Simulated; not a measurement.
# LiH (Fm-3m): phonons and vibrational spectra

Wanted: phonon frequencies of LiH (Fm-3m) and what follows from them.

Program: an electronic-structure code. Level of theory: DFT PBE, scalar-relativistic, plane waves, PAW. Results are calculated unless marked as measured.

Most raw output is cut from this account.

The database entry behind the starting cell differs from later determinations by our own check (the deuteride, about 0.2 % short), so it need not match the best structure at ambient conditions.

## 1. The structure

The structure is cubic, space group Fm-3m (No. 225). Conventional cell: a = 4.074 Å, b = 4.074 Å, c = 4.074 Å, α = 90.00°, β = 90.00°, γ = 90.00°. Li has 6 H at 2.04 Å nearest. H has 6 Li at 2.04 Å nearest. Farther neighbours are not listed.

## 2. Relaxation

Harmonic phonons are second derivatives at a point where the forces vanish, and they are wanted at zero stress, so atoms and cell are relaxed first.

input.yaml reads:

```yaml
crystal:
  lattice:
    - [0.0, 2.03675, 2.03675]
    - [2.03675, 0.0, 2.03675]
    - [2.03675, 2.03675, 0.0]
  atoms:
    - { symbol: Li, position: [0.0, 0.0, 0.0] }
    - { symbol: H, position: [0.5, 0.5, 0.5] }
kpoints:
  mp_grid: { grid: [10, 10, 10] }
hamiltonian:
  xc: pbe
scf:
  occupations: { method: gaussian, width: 0.02 }
output:
  forces: true
  stress: true
  eigenvalues: true
relax:
  adjacent_minimum: "off"
  f_tol: 0.005
  max_steps: 80
  cell: { stress_tol: 0.05 }
```

Launch:

```console
$ dft run input.yaml --threads 4 --pin off --max-ram 7168MiB --backend cpu --events-out ev --progress --plain --runs-dir out
```

Run time: 2.1 s. Hardware: 4 threads of Arm Neoverse N1, shared host; peak memory 0.26 GiB.

The steps of the relaxation:

```tsv
step	energy less that of the first step (eV)	largest force component (eV/Å)	pressure (GPa)	volume (Å³)
1	0.0000	0.0000	-1.65	16.90
2	-0.0045	0.0000	-0.42	16.28
3	-0.0049	0.0000	0.02	16.08
4*	-0.0043	0.0000	0.01	16.08
```

Relaxation steps marked * repeat the geometry before them on a plane-wave basis chosen anew for their cell, so energy and pressure can jump there.

The run keeps the 48 symmetry operations that it works with, so distortions that break them were not tested.

```tsv
conventional cell, symmetrised	before	after	change
a (Å)	4.074	4.007	-1.6 %
b (Å)	4.074	4.007	-1.6 %
c (Å)	4.074	4.007	-1.6 %
volume (Å³/atom)	8.45	8.04	-4.8 %
```

Final coordinates:

```
Li H
1.0
     0.00000    2.00340    2.00340
     2.00340    0.00000    2.00340
     2.00340    2.00340    0.00000
Li H
1 1
Direct
  0.00000 0.00000 0.00000
  0.50000 0.50000 0.50000
```

This step gave:

| Property | Result |
| --- | --- |
| pressure | 0.006814 GPa |
| gap on the k-mesh | 2.984 eV |
| volume per atom | 8.041 Å³ |
| direct gap on mesh | 2.984 eV |

In this step the volume went from 8.45 to 8.04 Å³/atom.

## 3. Tight relaxation

Phonons need a cell at rest on their own settings, so the relaxation is repeated with tight tolerances on forces and stress, using the mesh and the filling of the phonon run that follows.

input.yaml, the sections that differ from step 2:

```yaml
crystal:
  lattice:
    - [0.0, 2.0033987019, 2.0033987019]
    - [2.0033987019, 0.0, 2.0033987019]
    - [2.0033987019, 2.0033987019, 0.0]
  atoms:
    - { symbol: Li, position: [0.0, 0.0, 0.0] }
    - { symbol: H, position: [0.5, 0.5, 0.5] }
scf:
  occupations: { method: fixed }
relax:
  adjacent_minimum: "off"
  f_tol: 0.001
  max_steps: 60
  cell: { stress_tol: 0.01 }
# kpoints, hamiltonian, output: as in step 2
```

The job ended after 1.2 s (4 threads; peak memory 0.25 GiB; 1.9 s of CPU time).

Little changed from the start: no atom moved by 0.005 Å and no cell edge by 0.1 %.

Numbers from this step:

| Item | Value |
| --- | --- |
| pressure | 0.006810 GPa |

The forces vanish by symmetry and the pressure is 0.007 GPa, within the tolerances set. The cell now holds 8.04 Å³/atom.

## 4. Linear response at the zone centre

The zone centre is the only wavevector solved here; it holds the modes that light can see, as far as symmetry allows. The response to a homogeneous field gives the Born charges and the dielectric tensor.

input.yaml, the sections that differ from step 3:

```yaml
output:
  eigenvalues: true
phonons:
  method: dfpt
  dielectric: true
  rigid_motions: translations
# crystal, kpoints, hamiltonian, scf: as in step 3
# relax: removed
```

The job ended after 8.7 s (4 threads; peak memory 0.41 GiB).

Numbers from this step:

| Property | Result |
| --- | --- |
| sum-rule residual before enforcement | 3.53e-5 eV/Å² |
| miss of the charge sum rule | 3.55e-4 e |
| estimated error of the dielectric tensor | 0.01147 |
| estimated error of the Born charges | 0.004402 e |
| point group | m-3m |
| highest optical mode at the zone centre (no LO-TO term) | 585.1 cm⁻¹ |
| lowest optical zone-centre mode | 585.1 cm⁻¹ |
| mean high-frequency dielectric constant | 4.380 |
| largest Born charge (third of the trace) | 1.019 e |
| mean static dielectric constant | 14.93 |
| top of the zone-centre spectrum with the field | 1080 cm⁻¹ |

Without the LO-TO term. Patterns of degenerate modes are one choice out of their space. Modes at Γ, with each element's share of the kinetic energy:

```tsv
mode	frequency (cm⁻¹)	symmetry	Li %	H %
1	0.0	acoustic	87	13
2	0.0	acoustic	87	13
3	0.0	acoustic	87	13
4	585.1	T1u	13	87
5	585.1	T1u	13	87
6	585.1	T1u	13	87
```

Displacements in mode 6 (585.1 cm⁻¹), the largest set to 1:
```
Li1  0.00  0.00 -0.15
H2   0.00  0.00  1.00
```

Optical modes at the zone centre, without and with the macroscopic field of the longitudinal modes; each column is sorted by frequency, so a row need not hold one and the same mode. Modes with and without the field, by row:

```tsv
rank among optical modes	no field (cm⁻¹)	q along (1, 0, 0) (cm⁻¹)
1	585.1	585.1
2	585.1	585.1
3	585.1	1080
```

Born charge (rows field, columns displacement) (e), principal values of the symmetric part by kind of site:

```tsv
atom	atoms with these values	low	middle	high	mean
Li1	1	1.02	1.02	1.02	1.02
H2	1	-1.02	-1.02	-1.02	-1.02
```

In full for H2:

```
-1.02  0.00  0.00
 0.00 -1.02  0.00
 0.00  0.00 -1.02
```

High-frequency dielectric tensor:

```
4.38 0.00 0.00
0.00 4.38 0.00
0.00 0.00 4.38
```

Static dielectric tensor (ions relaxed, fixed cell):

```
14.93  0.00  0.00
 0.00 14.93  0.00
 0.00  0.00 14.93
```

Transverse modes. Infrared lines, with heights relative to the strongest:

```tsv
position (cm⁻¹)	label	relative intensity
585	T1u	100
```

Before it was imposed, the acoustic sum rule was missed by 3.5e-5 eV/Å² and the charge sum rule by 3.6e-4 e. Small misses are needed for a sound result but don't prove that mesh and cutoff are converged. The lowest optical mode is real, 585 cm⁻¹.

## 5. Outcome

| Item | Value |
| --- | --- |
| space group after relaxation (within 0.01 Å) | Fm-3m |
| volume per atom | 8.04 Å³ |
| gap on the k-mesh | 2.98 eV |
| highest optical mode at the zone centre (no LO-TO term) | 585 cm⁻¹ |
| top of the zone-centre spectrum with the field | 1080 cm⁻¹ |
| lowest optical zone-centre mode | 585 cm⁻¹ |
| mean high-frequency dielectric constant | 4.38 |
| mean static dielectric constant | 14.9 |
| largest Born charge (third of the trace) | 1.02 e |
| imaginary modes at Γ (the only wavevector solved) | none |

The structure is stable against zone-centre distortions, since no mode there is imaginary; other wavevectors were not solved, so zone-boundary instabilities are untested. Without the field, the optical modes at Γ form one degenerate level at 585 cm⁻¹. No dispersion was computed. The highest mode in this list at Γ, 585.1 cm⁻¹, is mostly motion of H (87 % of the kinetic energy). With the macroscopic field of the longitudinal modes the top of the zone-centre spectrum lies at 1080 cm⁻¹, against 585 cm⁻¹ without it. Lattice motion raises the mean dielectric constant from 4.380 to 14.93. The strongest infrared line is at 585 cm⁻¹. These are harmonic frequencies at zero temperature: anharmonic shifts, linewidths and thermal expansion are left out.

[Logs are printed without paths, hosts, clocks, repeated set-up lines and the standing remarks that a program may print on its own settings, such as how far it seeks lower states.]

[Hosts, paths, dates, database ids (printed as entryN), source tags and the programs' standing remarks are cut or masked in the printed files.]
